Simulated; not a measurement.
# Bands by layer and vacuum level of the (110) face of NaBi (8-atom slab), part 3 of 3

Aim: the bands that angle-resolved photoemission would see on the (110) face of NaBi (8-atom slab), and the vacuum level. Spin–orbit coupling is left out of the bands unless a step names it.

DFT, LDA, plane-wave PAW, default files, scalar-relativistic.

So far, work function, upper face (eV): step 3 (relaxation) 3.40; step 4 (layer-resolved bands, DOS and potential) 3.34.

## 5. Before relaxation

The unrelaxed cell shows how much of the result comes from relaxation.

Contents of input.yaml:

```yaml
crystal:
  lattice:
    - [4.86713862, 0.0, 0.0]
    - [0.0, 4.815685142, 0.0]
    - [0.0, 0.0, 23.2235277131]
  atoms:
    - { symbol: Na, position: [0.5, 0.5, 0.655521758] }
    - { symbol: Bi, position: [1.0, 0.0, 0.655521758] }
    - { symbol: Na, position: [0.5, 0.0, 0.551840586] }
    - { symbol: Bi, position: [1.0, 0.5, 0.551840586] }
    - { symbol: Na, position: [0.5, 0.5, 0.448159414] }
    - { symbol: Bi, position: [1.0, 0.0, 0.448159414] }
    - { symbol: Na, position: [0.5, 0.0, 0.344478242] }
    - { symbol: Bi, position: [1.0, 0.5, 0.344478242] }
kpoints:
  mp_grid: { grid: [8, 8, 1] }
scf:
  occupations: { method: fermi_dirac, width: 0.05 }
  n_extra_bands: 14
hamiltonian:
  xc: lda
  pseudopotentials: { kind: paw }
output:
  forces: true
  write_potential: true
  volumetric_format: []
  efg: { contact_densities: true }
  dos:
    projected: true
    de: 0.05
    e_range: [-30, 12]
    method: { smearing: { sigma: 0.15, scheme: gaussian } }
  eigenstates:
    kpoints:
      - [0.5, 0.0, 0.0]
      - [0.45833333, 0.0, 0.0]
      - [0.41666667, 0.0, 0.0]
      - [0.375, 0.0, 0.0]
      - [0.33333333, 0.0, 0.0]
      - [0.29166667, 0.0, 0.0]
      # [... 40 more points ...]
      - [0.5, 0.08333333, 0.0]
      - [0.5, 0.04166667, 0.0]
    e_range: [-8.0, 4.0]
    unfold:
      supercell_matrix: [[1, 0, 0], [0, 1, 0], [0, 0, 1]]
      layers: { axis: 3, edges: [0.172239, 0.422669, 0.577331, 0.57819, 0.82776] }
```

Launch:

```bash
$ dft run input.yaml --threads 4 --pin off --max-ram 12288MiB --backend cpu --events-out ev --progress --plain --runs-dir out
```

The job ended after 22 s (4 threads of Intel Xeon Platinum 8488C (Sapphire Rapids), shared host; peak memory 1.7 GiB; 85 s of CPU time).

This step gave:

| Quantity | Value |
| --- | --- |
| free energy | -54211.0079 eV |
| energy at zero smearing | -54210.9917 eV |
| smearing term TS | 0.03245 eV |
| Fermi energy | 0.8484 eV |
| share of occupied states in no projected shell | 0.0027 of the occupied states in the window |
| DOS at the Fermi level | 4.277 states/eV/cell |
| work function, upper face | 3.854 eV |
| work function, lower face | 3.854 eV |

A(k,E), total over k along the path and E. Zero: Fermi level.

Values in eV⁻¹, 12 rows by 16 columns, each cell a mean:
```
0.7 0.7 2.0 2.8 2.3 1.4 1.4 3.1 3.1 3.3 3.0 3.7 3.4 3.6 2.9 1.2
1.9 1.3 1.5 1.8 2.1 2.6 2.8 2.2 1.3 0.3 1.3 2.1 2.0 1.4 1.5 2.0
1.2 1.7 1.8 3.1 3.0 2.2 1.2 0.4 0.2 0.2 0.4 1.0 1.2 1.2 1.2 0.7
1.3 2.2 2.3 2.1 3.1 3.3 3.4 4.6 4.2 2.3 1.8 1.2 1.1 1.1 1.1 1.6
3.1 2.6 2.6 3.1 2.4 1.6 1.8 1.4 2.2 2.8 1.0 0.2 0.3 1.5 2.9 3.1
2.9 2.9 3.5 3.4 2.9 2.8 2.1 1.7 2.0 3.2 5.1 4.4 4.7 2.7 1.7 2.8
1.1 1.2 1.4 1.0 1.6 2.0 0.5 0.6 0.3 0.2 0.6 1.9 1.9 2.9 3.1 1.3
1.1 1.0 0.1 0.0 0.0 0.3 1.8 2.1 2.2 2.0 2.1 1.9 1.7 1.2 1.0 1.1
0.1 0.0 0.0 0.0 0.0 0.0 0.0 0.1 0.1 0.1 0.1 0.0 0.0 0.0 0.1 0.1
0.0 0.0 0.0 0.0 0.0 0.0 0.0 0.0 0.0 0.0 0.0 0.0 0.0 0.0 0.0 0.0
0.0 0.0 0.0 0.0 0.0 0.0 0.0 0.0 0.0 0.0 0.0 0.0 0.0 0.0 0.0 0.0
0.0 0.0 0.0 0.0 0.0 0.0 0.0 0.0 0.0 0.0 0.0 0.0 0.0 0.0 0.0 0.0
```
Columns: k along the path (Å⁻¹) from 0 to 2.60; rows upwards: E (eV) from -7.7 to 3.18.

Peaks of A(k,E) at the labelled points: for each region the eleven nearest the zero at most, each over 6 % of that point's highest, and the highest may be left out; weight and spread sum the levels within three half widths or 0.3 eV, so near peaks share levels. Peaks of the spectral function, the first 40 of 104 rows:

| point | weight on | E (eV) | A (1/eV) | weight near the peak | rms spread of levels (eV) |
| --- | --- | --- | --- | --- | --- |
| X | total | -2.92 | 6.447 | 1 | 0 |
| X | total | -2 | 12.85 | 2 | 0.001 |
| X | total | -1.7 | 6.83 | 3 | 0.14 |
| X | total | -1.14 | 6.603 | 2 | 0.133 |
| X | total | -0.88 | 6.86 | 3 | 0.225 |
| X | total | -0.6 | 6.7 | 2 | 0.142 |
| X | total | 0 | 6.342 | 1 | 0 |
| X | total | 0.64 | 6.231 | 1 | 0 |
| X | total | 1.5 | 6.408 | 1 | 0 |
| X | total | 2.24 | 6.439 | 1 | 0 |
| X | top | -2.92 | 2.494 | 0.388 | 0 |
| X | top | -2 | 3.152 | 0.485 | 0.001 |
| X | top | -1.7 | 2.527 | 0.863 | 0.147 |
| X | top | -1.14 | 2.313 | 0.741 | 0.133 |
| X | top | -0.88 | 2.639 | 0.995 | 0.212 |
| X | top | -0.6 | 1.742 | 0.644 | 0.139 |
| X | top | 0 | 2.546 | 0.403 | 0 |
| X | top | 0.64 | 2.321 | 0.373 | 0 |
| X | top | 1.5 | 2.245 | 0.351 | 0 |
| X | top | 2.24 | 1.527 | 0.236 | 0 |
| X | middle | -2.92 | 1.43 | 0.219 | 0 |
| X | middle | -2 | 6.48 | 1.019 | 0.001 |
| X | middle | -1.7 | 1.769 | 1.263 | 0.117 |
| X | middle | -1.14 | 1.955 | 0.511 | 0.132 |
| X | middle | -0.88 | 1.552 | 0.998 | 0.239 |
| X | middle | -0.6 | 3.18 | 0.702 | 0.131 |
| X | middle | 0 | 1.219 | 0.188 | 0 |
| X | middle | 0.64 | 1.584 | 0.254 | 0 |
| X | middle | 1.5 | 1.896 | 0.295 | 0 |
| X | middle | 2.24 | 3.348 | 0.523 | 0 |
| Γ | total | -1.7 | 7.042 | 2 | 0.089 |
| Γ | total | -1.52 | 7.015 | 2 | 0.089 |
| Γ | total | -1.12 | 6.822 | 2 | 0.137 |
| Γ | total | -0.84 | 6.742 | 2 | 0.137 |
| Γ | total | -0.54 | 6.617 | 1 | 0 |
| Γ | total | 0.26 | 7.301 | 2 | 0.064 |
| Γ | total | 0.38 | 7.59 | 3 | 0.163 |
| Γ | total | 0.66 | 9.189 | 3 | 0.143 |
| Γ | total | 0.7 | 9.162 | 2 | 0.034 |
| Γ | total | 1.18 | 6.604 | 1 | 0 |

The DOS has structure finer than the step of the table below, so its rows give means over 1 eV, whole bins alone (the curve runs from -26.5 to 4.67 eV). Peaks (eV: height): total -24.4: 62.8, -22.3: 94.9; Bi 6p -2.2: 5.03, -1.4: 7.68, 0.2: 5.26, 2.3: 3.41; Bi 6s -11.5: 2.11, -10.6: 3.90, -10.0: 7.09; Na 3s -11.6: 0.364, -2.2: 0.594, 2.7: 2.07, 3.3: 2.53.

* holds the states left over by the projection beside any projected weight of its own. Table of DOS by E, zero at the Fermi level; means over each step; values in states/eV/cell:

| E (eV) | total | Bi 6p | Bi 6s | Na 3s | Na 3p* | Bi 5d | Na 2p |
| --- | --- | --- | --- | --- | --- | --- | --- |
| -26 | 0 | 0 | 0 | 0 | 0 | 0 | 0 |
| -25 | 9.27 | 0.00831 | 6.2e-4 | 0.00209 | 0 | 0.00245 | 9.25 |
| -24 | 14.7 | 0.0148 | 0.00106 | 0.00419 | 0 | 0.00525 | 14.7 |
| -23 | 9.38 | 0.00326 | 0.00120 | 0.00118 | 0.00205 | 9.37 | 0 |
| -22 | 30.6 | 0.00602 | 0.00184 | 0.00337 | 0.00580 | 30.6 | 0 |
| -21 | 0 | 0 | 0 | 0 | 0 | 0 | 0 |
| -20 | 0 | 0 | 0 | 0 | 0 | 0 | 0 |
| -19 | 0 | 0 | 0 | 0 | 0 | 0 | 0 |
| -18 | 0 | 0 | 0 | 0 | 0 | 0 | 0 |
| -17 | 0 | 0 | 0 | 0 | 0 | 0 | 0 |
| -16 | 0 | 0 | 0 | 0 | 0 | 0 | 0 |
| -15 | 0 | 0 | 0 | 0 | 0 | 0 | 0 |
| -14 | 0 | 0 | 0 | 0 | 0 | 0 | 0 |
| -13 | 0 | 0 | 0 | 0 | 0 | 0 | 0 |
| -12 | 0.699 | 0.0217 | 0.567 | 0.109 | 0.00113 | 3.7e-4 | 0 |
| -11 | 2.95 | 0.157 | 2.57 | 0.225 | 0.00489 | 0.00147 | 0 |
| -10 | 3.57 | 0.148 | 3.35 | 0.0631 | 0.00496 | 0.00134 | 0 |
| -9 | 0.780 | 0.0223 | 0.753 | 0.00317 | 9.4e-4 | 1.1e-4 | 0 |
| -8 | 0 | 0 | 0 | 0 | 0 | 0 | 0 |
| -7 | 0 | 0 | 0 | 0 | 0 | 0 | 0 |
| -6 | 0 | 0 | 0 | 0 | 0 | 0 | 0 |
| -5 | 0 | 0 | 0 | 0 | 0 | 0 | 0 |
| -4 | 0.897 | 0.742 | 0.0146 | 0.136 | 0.00397 | 2.9e-4 | 0 |
| -3 | 3.39 | 2.93 | 0.0727 | 0.362 | 0.0251 | 0.00157 | 0 |
| -2 | 5.19 | 4.55 | 0.150 | 0.417 | 0.0691 | 0.00236 | 0 |
| -1 | 4.64 | 4.28 | 0.0804 | 0.179 | 0.0924 | 0.00190 | 0 |
| 0 | 4.51 | 4.05 | 0.125 | 0.202 | 0.132 | 0.00211 | 0 |
| 1 | 1.97 | 1.59 | 0.0882 | 0.210 | 0.0774 | 9.1e-4 | 0 |
| 2 | 3.85 | 2.23 | 0.0892 | 1.12 | 0.411 | 0.00195 | 0 |
| 3 | 5.19 | 1.52 | 0.0631 | 1.94 | 1.67 | 0.00163 | 0 |
| 4 | 5.95 | 0.596 | 0.0273 | 1.47 | 3.85 | 9.2e-4 | 0 |

The planar mean, electrostatic potential oscillates, so the rows of the table below give means over windows of 1 Å about each position, cut where the curve ends. Its maxima inside the range that stand out by 2 % of the span (Å: eV): 9.1: 0.774, 11.6: 0.555, 14.1: 0.774. Its minima: 8.0: -10.8, 10.5: -10.9, 12.8: -10.9, 15.2: -10.8.

From the Fermi level. The planar mean, electrostatic potential by z; means over each step:

| z (Å) | planar mean, electrostatic potential (eV) |
| --- | --- |
| 0 | 3.85 |
| 1 | 3.85 |
| 2 | 3.85 |
| 3 | 3.85 |
| 4 | 3.85 |
| 5 | 3.81 |
| 6 | 3.48 |
| 7 | 0.203 |
| 8 | -8.65 |
| 9 | -0.747 |
| 10 | -6.37 |
| 11 | -4.51 |
| 12 | -2.24 |
| 13 | -8.29 |
| 14 | -0.185 |
| 15 | -7.90 |
| 16 | -1.95 |
| 17 | 3.23 |
| 18 | 3.79 |
| 19 | 3.85 |
| 20 | 3.85 |
| 21 | 3.85 |
| 22 | 3.85 |
| 23 | 3.85 |

Levels are drawn here with a half width of 0.05 eV, so heights of A(k,E) don't compare between steps with other widths.

The two runs compared:

| quantity | this run | base run | difference |
| --- | --- | --- | --- |
| work function, upper face (eV) | 3.8538 | 3.3355 | 0.518 |
| work function, lower face (eV) | 3.8538 | 3.3355 | 0.518 |
| DOS at the Fermi level (states/eV/cell) | 4.2765 | 3.6478 | 0.629 |

The two runs differ clearly in the work function, upper face: 3.85 eV against 3.34 eV.

## 6. Other settings

This step: DFT, LDA, plane-wave PAW, default files, scalar-relativistic; changed: scf.eigensolver.kind = "davidson", basis.precision = "f64", kpoints.mp_grid.grid = [10, 10, 1], scf.convergence.dr2_threshold = 1e-05.

Other settings are tried.

Contents of input.yaml:

```yaml
crystal:
  lattice:
    - [4.86713862, 0.0, 0.0]
    - [0.0, 4.815685142, 0.0]
    - [0.0, 0.0, 23.2235277131]
  atoms:
    - { symbol: Na, position: [0.5, 0.5, 0.6564933757] }
    - { symbol: Bi, position: [1.0, 0.0, 0.6396734485] }
    - { symbol: Na, position: [0.5, 0.0, 0.551840586] }
    - { symbol: Bi, position: [1.0, 0.5, 0.551840586] }
    - { symbol: Na, position: [0.5, 0.5, 0.448159414] }
    - { symbol: Bi, position: [1.0, 0.0, 0.448159414] }
    - { symbol: Na, position: [0.5, 0.0, 0.3435066243] }
    - { symbol: Bi, position: [1.0, 0.5, 0.3603265515] }
kpoints:
  mp_grid: { grid: [10, 10, 1] }
scf:
  occupations: { method: fermi_dirac, width: 0.05 }
  n_extra_bands: 14
  eigensolver: { kind: davidson }
  convergence: { dr2_threshold: 1.0e-05 }
hamiltonian:
  xc: lda
  pseudopotentials: { kind: paw }
output:
  forces: true
  write_potential: true
  volumetric_format: []
  dos:
    projected: true
    de: 0.05
    e_range: [-30, 12]
    method: { smearing: { sigma: 0.15, scheme: gaussian } }
basis:
  precision: f64
```

It took 21 s on 4 threads; peak memory 1.4 GiB.

Residual by cycle:

cycle, log10 residual and a bar from the least value:
```
        1       -1.0 ##############################
        2       -1.7 ##########################
        3       -2.9 ###################
        4       -4.0 ############
        5       -5.1 #####
        6       -6.0
```

The setting was moved on purpose (scf.eigensolver.kind = "davidson", basis.precision = "f64", kpoints.mp_grid.grid = [10, 10, 1] and scf.convergence.dr2_threshold = 1e-05), yet the run converged, and its energy lies within 1 meV an atom of the base run's, at the same geometry.

The two runs compared:

| quantity | this run | sound run | difference |
| --- | --- | --- | --- |
| free energy (eV) | -54211.43 | -54211.43 | 0.00760 |
| energy at zero smearing (eV) | -54211.41 | -54211.42 | 0.00919 |
| smearing term TS (eV) | 0.032803 | 0.029610 | 0.00319 |
| Fermi energy (eV) | 1.1890 | 1.2466 | -0.0576 |
| gap by band count (eV) | -0.75510 | -0.76528 | 0.0102 |
| DOS at the Fermi level (states/eV/cell) | 3.931 | 3.6478 | 0.283 |
| work function, upper face (eV) | 3.3996 | 3.3355 | 0.0641 |
| work function, lower face (eV) | 3.3996 | 3.3355 | 0.0641 |

The two runs differ clearly in the work function, upper face: 3.40 eV against 3.34 eV.

## 7. Summary of results

```yaml
work_function: 3.34 eV
states_held_at_the_top: 2.83 eV at X (46 % on each face)
```

What this shows: The Fermi level of the (110) face of NaBi (8-atom slab) lies 3.34 eV below the vacuum. 1 level of weight over 0.3 between −3.0 and 3.0 eV at the labelled points keeps to the outer layers (over 36 % in the top region, under 6 % in the middle), as surface states do (in so thin a slab a quantum-well level with a node in the middle can look the same); it lies at 2.83 eV (X), an empty state that only inverse or two-photon photoemission would see. At 21.2 eV the valence spectrum has its highest listed peak within 10.8 eV at 1.6 eV (Bi 6p). At 1486.7 eV the valence spectrum has its highest listed peaks within 13 eV at 1.6 eV (Bi 6p), 10.2 eV (Bi 6s) and 11.2 eV (Bi 6s), and the deeper Bi 5d line at 22.6 eV is higher still (without the spin–orbit splitting that a measurement shows). The shell named is the one with most of the intensity, cross sections included, not always the one with most states there. With the starting positions, the work function moves from 3.34 to 3.85 eV. The structure comes from a computed Materials Project entry, not from a measurement. Semilocal functionals put filled localised shells such as Bi 5d too near the top of the filled states. Small or evenly spaced maxima in the DOS and spectra can be ripples of the k-mesh or the slab's few quantum-well levels. Spin–orbit coupling is left out, which matters for the heavy atoms here. The slab's own atoms span 7.3 Å, so bulk bands appear as a few quantum-well levels, and states of the two faces can mix.

[Logs are printed without paths, hosts, clocks, repeated set-up lines and the standing remarks that a program may print on its own settings, such as how far it seeks lower states.]

[Hosts, paths, dates, database ids (printed as entryN), source tags and the programs' standing remarks are cut or masked in the printed files.]

[Maps of the electrostatic potential energy from the program leave out the sawtooth potential of an applied field or a dipole correction, so their vacuum need not be flat; work functions include it.]
